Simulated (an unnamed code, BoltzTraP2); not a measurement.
# BN: deformation potentials from strained cells

Wanted: volume and shear deformation potentials of BN, with elastic constants from the same runs. The cell was relaxed beforehand at this level; its volume lies 4.8 % over that of the starting entry.

Calculated with the unnamed code; DFT LDA, scalar-relativistic, plane waves, PAW.

Most raw output is cut from this account.

### Step 1. The structure

The structure is monoclinic, space group Cm (No. 8). Conventional cell: a = 4.310 Å, b = 2.489 Å, c = 3.538 Å, α = 90.00°, β = 114.35°, γ = 90.00°. Nearest to B lie 3 N at 1.44 Å. Nearest to N lie 3 B at 1.44 Å. Farther neighbours and most contacts between anions are not listed.

### Step 2. Tighter thresholds

The runs that follow take small differences, which need a base closer to rest than an ordinary relaxation gives.

input.yaml reads:

```yaml
crystal:
  lattice:
    - [2.4778433292, 0.002170903, -0.2306844335]
    - [-1.2298412312, 2.1510893291, 0.2306990848]
    - [-0.9241378094, -0.9026872782, 3.2795852819]
  atoms:
    - { symbol: B, position: [0.9911374797, 0.991453138, -0.0060240784] }
    - { symbol: "N", position: [0.6570115203, 0.324430862, 0.9928290784] }
kpoints:
  mp_grid: { grid: [12, 12, 12] }
hamiltonian:
  xc: lda
scf:
  occupations: { method: fixed }
output:
  forces: true
  stress: true
  eigenvalues: true
relax:
  adjacent_minimum: "off"
  f_tol: 0.001
  max_steps: 60
  cell: { stress_tol: 0.01 }
```

Started as:

```
$ dft run input.yaml --threads 2 --pin off --max-ram 5120MiB --backend cpu --events-out ev --progress --plain --runs-dir out
```

It took 43 s on 2 threads of Arm Neoverse V2, shared host; peak memory 0.38 GiB; 84 s of CPU time.

Step by step:

```
step  energy less that of the first step (eV)  largest force component (eV/Å)  pressure (GPa)  volume (Å³)
   1                                   0.0000                          0.0031           -0.01        17.29
   2                                  -0.0001                          0.0020            0.00        17.27
   3                                  -0.0002                          0.0007            0.00        17.25
   4                                  -0.0002                          0.0045           -0.01        17.26
   5                                  -0.0002                          0.0001            0.00        17.26
  6*                                   0.0000                          0.0001           -0.02        17.26
   7                                   0.0001                          0.0000            0.00        17.27
  8*                                   0.0000                          0.0000            0.01        17.27
   9                                   0.0000                          0.0000            0.00        17.28
 10*                                   0.0000                          0.0000            0.00        17.28
  11                                   0.0000                          0.0000            0.00        17.29
 12*                                   0.0000                          0.0000            0.00        17.29
```

Relaxation steps marked * repeat the geometry before them on a plane-wave basis chosen anew for their cell, so energy and pressure can jump there.

Forces are held to the 2 operations that the run works with; a distortion that breaks them can't arise in this run.

```csv
cell as run,before,after,change
a (Å),2.489,2.489,+0.0 %
b (Å),2.489,2.489,+0.0 %
c (Å),3.525,3.529,+0.1 %
α (°),90.32,90.02,-0.3 %
β (°),110.34,110.63,+0.3 %
volume (Å³/atom),8.65,8.64,-0.0 %
```

Final coordinates:

```cif
data_structure
_symmetry_space_group_name_H-M 'P 1'
_symmetry_Int_Tables_number 1
_cell_length_a 2.4886
_cell_length_b 2.4886
_cell_length_c 3.5285
_cell_angle_alpha 90.018
_cell_angle_beta 110.629
_cell_angle_gamma 120.000
_cell_volume 17.29
loop_
_atom_site_label
_atom_site_type_symbol
_atom_site_fract_x
_atom_site_fract_y
_atom_site_fract_z
_atom_site_occupancy
B1 B 0.99112 0.99147 0.99398 1
N2 N 0.65703 0.32442 0.99283 1
```

This step gave:

```yaml
free_energy: -526.3481 eV
pressure: 8.31e-4 GPa
energy_per_atom: -263.1740 eV
volume_per_atom: 8.643 Å³
vbm_k: 0.3333, 0.4167, 0
cbm_k: -0.5, -0.5, -0.5
gap_on_the_ground_state_mesh: 4.033 eV
direct_gap_on_the_ground_state_mesh: 4.614 eV
```

### Step 3. Curvature at the band edges

Central differences along 13 directions give the curvature at each extremum. Two step lengths are used, which the caption names.

input.yaml reads:

```yaml
crystal:
  lattice:
    - [2.477213239, 0.0024291185, -0.2377066007]
    - [-1.2293043113, 2.1506735867, 0.2377178878]
    - [-0.9330284809, -0.89743348, 3.2824564068]
  atoms:
    - { symbol: B, position: [0.9911239995, 0.9914667125, -0.0060232881] }
    - { symbol: "N", position: [0.6570250005, 0.3244172875, 0.9928282881] }
kpoints:
  mp_grid: { grid: [12, 12, 12] }
hamiltonian:
  xc: lda
scf:
  occupations: { method: gaussian, width: 0.01 }
  n_extra_bands: 8
output:
  eigenvalues: true
  eigenstates:
    kpoints:
      - [-0.5, -0.5, -0.5]
      - [-0.496845914, -0.501565199, -0.501187969]
      - [-0.499996907, -0.497261677, -0.501142648]
      - [-0.500302657, -0.499697328, -0.495820647]
      - [-0.497767538, -0.499170476, -0.501647995]
      - [-0.497771911, -0.503043049, -0.500032047]
      - [-0.497983736, -0.500892741, -0.497884772]
      - [-0.497555713, -0.501320784, -0.50379527]
      [... 257 more points cut here ...]
checkpoint:
  read: start.run
  write: ck
  compress: false
  write_wavefunctions: false
  write_every: 100000
```

Elapsed: 5.9 s, on 2 threads; peak memory 0.38 GiB.

Numbers from this step:

* gap: 3.953 eV
* least direct gap at the extrema: 4.687 eV

Principal masses from central differences at 0.008 and 0.03 1/Å; none where several bands meet, where no mass tensor could be fitted or where the gap at the point is too small for a parabola. Band extrema:

```csv
band,point,k1,k2,k3,valleys in the zone,degeneracy,E - E_VBM (eV),direct gap there (eV),m1 (m_e),m2 (m_e),m3 (m_e),DOS mass of one valley (m_e),conductivity mass (m_e),non-parabolicity (1/eV)
conduction,Y_2,-0.5,-0.5,-0.5,1,1,3.953,5.33,0.228,0.983,2.34,0.807,0.515,-
conduction,L_2,0,-0.5,-0.5,2,1,3.955,5.332,0.209,0.899,2.62,0.789,0.477,-
conduction,"(0.12,-0.56,0.44)",0.1228,0.4386,0.4386,4,1,4.091,5.232,0.233,1.05,4.76,1.05,0.549,-
valence,"(0.31,-0.61,0)",0.3075,0.3865,0.0026,4,1,0,4.688,0.596,0.615,28.1,2.18,0.898,-
valence,"(0.31,0.31,-0.31)",0.3067,0.3067,-0.3067,2,1,-9.00e-4,4.687,0.595,0.61,43.5,2.51,0.898,-
```

The refined gap is 3.953 eV, 80 meV under the value on the ground-state mesh, which misses an extremum.

### Step 4. Strained cell: uniform, +0.5 %

Uniform scaling of the cell gives the volume potentials and the stiffness against it.

The cell differs from the one that the last finished run ended in (a 2.489 → 2.501 Å, b 2.489 → 2.501 Å, c 3.529 → 3.546 Å).

input.yaml reads:

```yaml
crystal:
  lattice:
    - [2.4895993052, 0.0024412641, -0.2388951337]
    - [-1.2354508328, 2.1614269546, 0.2389064772]
    - [-0.9376936233, -0.9019206474, 3.2988686888]
  atoms:
    - { symbol: B, position: [0.9911239995, 0.9914667125, -0.0060232881] }
    - { symbol: "N", position: [0.6570250005, 0.3244172875, 0.9928282881] }
kpoints:
  mp_grid: { grid: [10, 10, 10] }
hamiltonian:
  xc: lda
scf:
  occupations: { method: gaussian, width: 0.01 }
  n_extra_bands: 6
output:
  forces: true
  stress: true
  eigenvalues: true
  eigenstates:
    kpoints:
      - [0.5, 0.5, 0.5]
      - [0.0, 0.5, 0.5]
      - [0.5, 0.0, 0.0]
      - [-0.122787236, -0.438628622, -0.438562135]
      - [-0.438628622, -0.122787236, -2.2007e-05]
      - [-0.307524293, -0.386456849, -0.002569867]
      - [-0.386456849, -0.307524293, -0.303448991]
  write_potential: true
  volumetric_format: npy
relax:
  adjacent_minimum: "off"
  f_tol: 0.002
  max_steps: 30
```

Elapsed: 4.7 s, on 2 threads; peak memory 0.34 GiB; 9.1 s of CPU time.

No atom moved by 0.005 Å in the relaxation.

From the run's Fermi level; bands 1 to 4 are filled. Levels at the listed points:

```
     k1       k2       k3  band 2 (eV)  band 3 (eV)  band 4 (eV)  band 5 (eV)  band 6 (eV)  band 7 (eV)
    0.5      0.5      0.5       -10.79       -6.197       -3.319        1.974        7.851        12.16
      0      0.5      0.5       -10.79       -6.197       -3.317        1.976         7.85        12.16
    0.5        0        0       -10.79       -6.197       -3.317        1.976         7.85        12.16
-0.1228  -0.4386  -0.4386       -10.63       -6.991       -3.087        2.107        8.963        11.79
-0.4386  -0.1228        0       -10.63       -6.991       -3.087        2.107        8.963        11.79
-0.3075  -0.3865  -0.0026       -10.07       -8.837       -1.966        2.685        10.02        10.81
-0.3865  -0.3075  -0.3034       -10.07       -8.837       -1.966        2.685        10.02        10.81
```

The pressure is -3.77 GPa.

### Step 5. Strained cell: uniform, -0.5 %

The opposite sign, so that central differences cancel the even orders.

The cell differs from the one that the last finished run ended in (a 2.501 → 2.476 Å, b 2.501 → 2.476 Å, c 3.546 → 3.511 Å).

input.yaml: that of step 4 with these lines changed.

```diff
@@ -2,5 +2,5 @@
   lattice:
-    - [2.4895993052, 0.0024412641, -0.2388951337]
-    - [-1.2354508328, 2.1614269546, 0.2389064772]
-    - [-0.9376936233, -0.9019206474, 3.2988686888]
+    - [2.4648271728, 0.0024169729, -0.2365180677]
+    - [-1.2231577897, 2.1399202188, 0.2365292983]
+    - [-0.9283633385, -0.8929463126, 3.2660441247]
   atoms:
```

Wall time 2.9 s (2 threads); peak memory 0.34 GiB.

Hardly anything moved in the relaxation; the energy changed by under 0.2 meV an atom.

From the run's Fermi level; bands 1 to 4 are filled. Levels at the listed points:

```
     k1       k2       k3  band 2 (eV)  band 3 (eV)  band 4 (eV)  band 5 (eV)  band 6 (eV)  band 7 (eV)
    0.5      0.5      0.5       -10.92       -6.261       -3.382        1.986        8.147        12.39
      0      0.5      0.5       -10.92       -6.261       -3.381        1.989        8.147        12.39
    0.5        0        0       -10.92       -6.261       -3.381        1.989        8.147        12.39
-0.1228  -0.4386  -0.4386       -10.76       -7.062       -3.143        2.129        9.265        11.99
-0.4386  -0.1228        0       -10.76       -7.062       -3.143        2.129        9.265        11.99
-0.3075  -0.3865  -0.0026       -10.24       -8.899       -1.979        2.745        10.16        10.95
-0.3865  -0.3075  -0.3034       -10.24       -8.899       -1.979        2.745        10.16        10.95
```

The pressure is 3.99 GPa.

### Step 6. Strained cell: along x, +0.5 %

A stretch along x gives the potentials and stresses for that axis.

The cell differs from the one that the last finished run ended in (a 2.476 → 2.501 Å, b 2.476 → 2.492 Å, c 3.511 → 3.530 Å).

input.yaml: that of step 5 with these lines changed.

```diff
@@ -2,5 +2,5 @@
   lattice:
-    - [2.4648271728, 0.0024169729, -0.2365180677]
-    - [-1.2231577897, 2.1399202188, 0.2365292983]
-    - [-0.9283633385, -0.8929463126, 3.2660441247]
+    - [2.4895993052, 0.0024291185, -0.2377066007]
+    - [-1.2354508328, 2.1506735867, 0.2377178878]
+    - [-0.9376936233, -0.89743348, 3.2824564068]
   atoms:
```

Run time: 16 s. Hardware: 2 threads; peak memory 0.4 GiB; 32 s of CPU time.

No atom moved by 0.005 Å in the relaxation.

From the run's Fermi level; bands 1 to 4 are filled. Levels at the listed points:

```
     k1       k2       k3  band 2 (eV)  band 3 (eV)  band 4 (eV)  band 5 (eV)  band 6 (eV)  band 7 (eV)
    0.5      0.5      0.5       -10.82       -6.176       -3.346        1.963        7.983        12.25
      0      0.5      0.5        -10.8       -6.263       -3.304        2.008        7.826        12.24
    0.5        0        0       -10.82       -6.175        -3.34        1.974        7.982        12.24
-0.1228  -0.4386  -0.4386       -10.64        -7.05       -3.073        2.138        8.938        11.85
-0.4386  -0.1228        0       -10.66       -6.976       -3.106        2.109        9.098        11.87
-0.3075  -0.3865  -0.0026        -10.1       -8.847       -1.957         2.71        10.07        10.88
-0.3865  -0.3075  -0.3034        -10.1       -8.837       -1.961        2.712        10.05        10.85
```

### Step 7. Strained cell: along x, -0.5 %

The same strain reversed: the difference of the two runs gives the linear term.

The cell differs from the one that the last finished run ended in (a 2.501 → 2.476 Å, b 2.492 → 2.486 Å, γ 120.1 → 119.9°; other edges change by under 0.2 %).

input.yaml: that of step 6 with these lines changed.

```diff
@@ -2,5 +2,5 @@
   lattice:
-    - [2.4895993052, 0.0024291185, -0.2377066007]
-    - [-1.2354508328, 2.1506735867, 0.2377178878]
-    - [-0.9376936233, -0.89743348, 3.2824564068]
+    - [2.4648271728, 0.0024291185, -0.2377066007]
+    - [-1.2231577897, 2.1506735867, 0.2377178878]
+    - [-0.9283633385, -0.89743348, 3.2824564068]
   atoms:
```

Wall time 16 s (2 threads); peak memory 0.4 GiB.

No atom moved by 0.005 Å in the relaxation.

From the run's Fermi level; bands 1 to 4 are filled. Levels at the listed points:

```csv
k1,k2,k3,band 2 (eV),band 3 (eV),band 4 (eV),band 5 (eV),band 6 (eV),band 7 (eV)
0.5,0.5,0.5,-10.87,-6.265,-3.337,2.014,8.03,12.31
0,0.5,0.5,-10.89,-6.176,-3.378,1.973,8.187,12.32
0.5,0,0,-10.87,-6.266,-3.34,2.01,8.029,12.32
-0.1228,-0.4386,-0.4386,-10.73,-6.985,-3.139,2.114,9.306,11.95
-0.4386,-0.1228,0,-10.71,-7.06,-3.105,2.144,9.145,11.93
-0.3075,-0.3865,-0.0026,-10.18,-8.873,-1.971,2.737,10.12,10.9
-0.3865,-0.3075,-0.3034,-10.19,-8.883,-1.967,2.735,10.14,10.94
```

### Step 8. Strained cell: along y, +0.5 %

A stretch along y gives the potentials and stresses for that axis.

The cell differs from the one that the last finished run ended in (a 2.476 → 2.489 Å, b 2.486 → 2.498 Å; other edges change by under 0.2 %).

input.yaml: that of step 7 with these lines changed.

```diff
@@ -2,5 +2,5 @@
   lattice:
-    - [2.4648271728, 0.0024291185, -0.2377066007]
-    - [-1.2231577897, 2.1506735867, 0.2377178878]
-    - [-0.9283633385, -0.89743348, 3.2824564068]
+    - [2.477213239, 0.0024412641, -0.2377066007]
+    - [-1.2293043113, 2.1614269546, 0.2377178878]
+    - [-0.9330284809, -0.9019206474, 3.2824564068]
   atoms:
```

The job ended after 14 s (2 threads; peak memory 0.4 GiB).

From the run's Fermi level; bands 1 to 4 are filled. Levels at the listed points:

| k1 | k2 | k3 | band 2 (eV) | band 3 (eV) | band 4 (eV) | band 5 (eV) | band 6 (eV) | band 7 (eV) |
| --- | --- | --- | --- | --- | --- | --- | --- | --- |
| 0.5 | 0.5 | 0.5 | -10.8 | -6.233 | -3.317 | 1.993 | 7.879 | 12.25 |
| 0 | 0.5 | 0.5 | -10.83 | -6.144 | -3.353 | 1.96 | 8.035 | 12.24 |
| 0.5 | 0 | 0 | -10.8 | -6.233 | -3.316 | 1.995 | 7.879 | 12.25 |
| -0.1228 | -0.4386 | -0.4386 | -10.66 | -6.951 | -3.118 | 2.098 | 9.152 | 11.88 |
| -0.4386 | -0.1228 | 0 | -10.64 | -7.024 | -3.084 | 2.127 | 8.992 | 11.86 |
| -0.3075 | -0.3865 | -0.0026 | -10.1 | -8.839 | -1.96 | 2.711 | 10.06 | 10.86 |
| -0.3865 | -0.3075 | -0.3034 | -10.1 | -8.85 | -1.955 | 2.708 | 10.08 | 10.89 |

### Step 9. Strained cell: along y, -0.5 %

The cell differs from the one that the last finished run ended in (b 2.498 → 2.479 Å, α 90.1 → 89.9°, γ 119.9 → 120.1°; other edges change by under 0.2 %).

input.yaml: that of step 8 with these lines changed.

```diff
@@ -2,5 +2,5 @@
   lattice:
-    - [2.477213239, 0.0024412641, -0.2377066007]
-    - [-1.2293043113, 2.1614269546, 0.2377178878]
-    - [-0.9330284809, -0.9019206474, 3.2824564068]
+    - [2.477213239, 0.0024169729, -0.2377066007]
+    - [-1.2293043113, 2.1399202188, 0.2377178878]
+    - [-0.9330284809, -0.8929463126, 3.2824564068]
   atoms:
```

Wall time 15 s (2 threads); peak memory 0.4 GiB; 31 s of CPU time.

From the run's Fermi level; bands 1 to 4 are filled. Levels at the listed points:

| k1 | k2 | k3 | band 2 (eV) | band 3 (eV) | band 4 (eV) | band 5 (eV) | band 6 (eV) | band 7 (eV) |
| --- | --- | --- | --- | --- | --- | --- | --- | --- |
| 0.5 | 0.5 | 0.5 | -10.89 | -6.21 | -3.37 | 1.98 | 8.131 | 12.31 |
| 0 | 0.5 | 0.5 | -10.87 | -6.301 | -3.331 | 2.019 | 7.972 | 12.31 |
| 0.5 | 0 | 0 | -10.89 | -6.211 | -3.369 | 1.983 | 8.13 | 12.31 |
| -0.1228 | -0.4386 | -0.4386 | -10.71 | -7.09 | -3.098 | 2.152 | 9.085 | 11.91 |
| -0.4386 | -0.1228 | 0 | -10.73 | -7.015 | -3.131 | 2.121 | 9.248 | 11.93 |
| -0.3075 | -0.3865 | -0.0026 | -10.19 | -8.885 | -1.973 | 2.732 | 10.13 | 10.92 |
| -0.3865 | -0.3075 | -0.3034 | -10.19 | -8.874 | -1.977 | 2.735 | 10.11 | 10.89 |

### Step 10. Strained cell: along z, +0.5 %

A stretch along z gives the potentials and stresses for that axis.

The cell differs from the one that the last finished run ended in (b 2.479 → 2.489 Å, c 3.527 → 3.544 Å).

input.yaml: that of step 9 with these lines changed.

```diff
@@ -2,5 +2,5 @@
   lattice:
-    - [2.477213239, 0.0024169729, -0.2377066007]
-    - [-1.2293043113, 2.1399202188, 0.2377178878]
-    - [-0.9330284809, -0.8929463126, 3.2824564068]
+    - [2.477213239, 0.0024291185, -0.2388951337]
+    - [-1.2293043113, 2.1506735867, 0.2389064772]
+    - [-0.9330284809, -0.89743348, 3.2988686888]
   atoms:
```

It took 5 s on 2 threads; peak memory 0.35 GiB; 9.7 s of CPU time.

(Part 1 of 2 ends here.)

[Launcher and loader lines and one remark on files are left out of these logs.]

[Logs are printed without paths, hosts, clocks, repeated set-up lines and the standing remarks that a program may print on its own settings, such as how far it seeks lower states.]

[Hosts, paths, dates, database ids (printed as entryN), source tags and the programs' standing remarks are cut or masked in the printed files.]
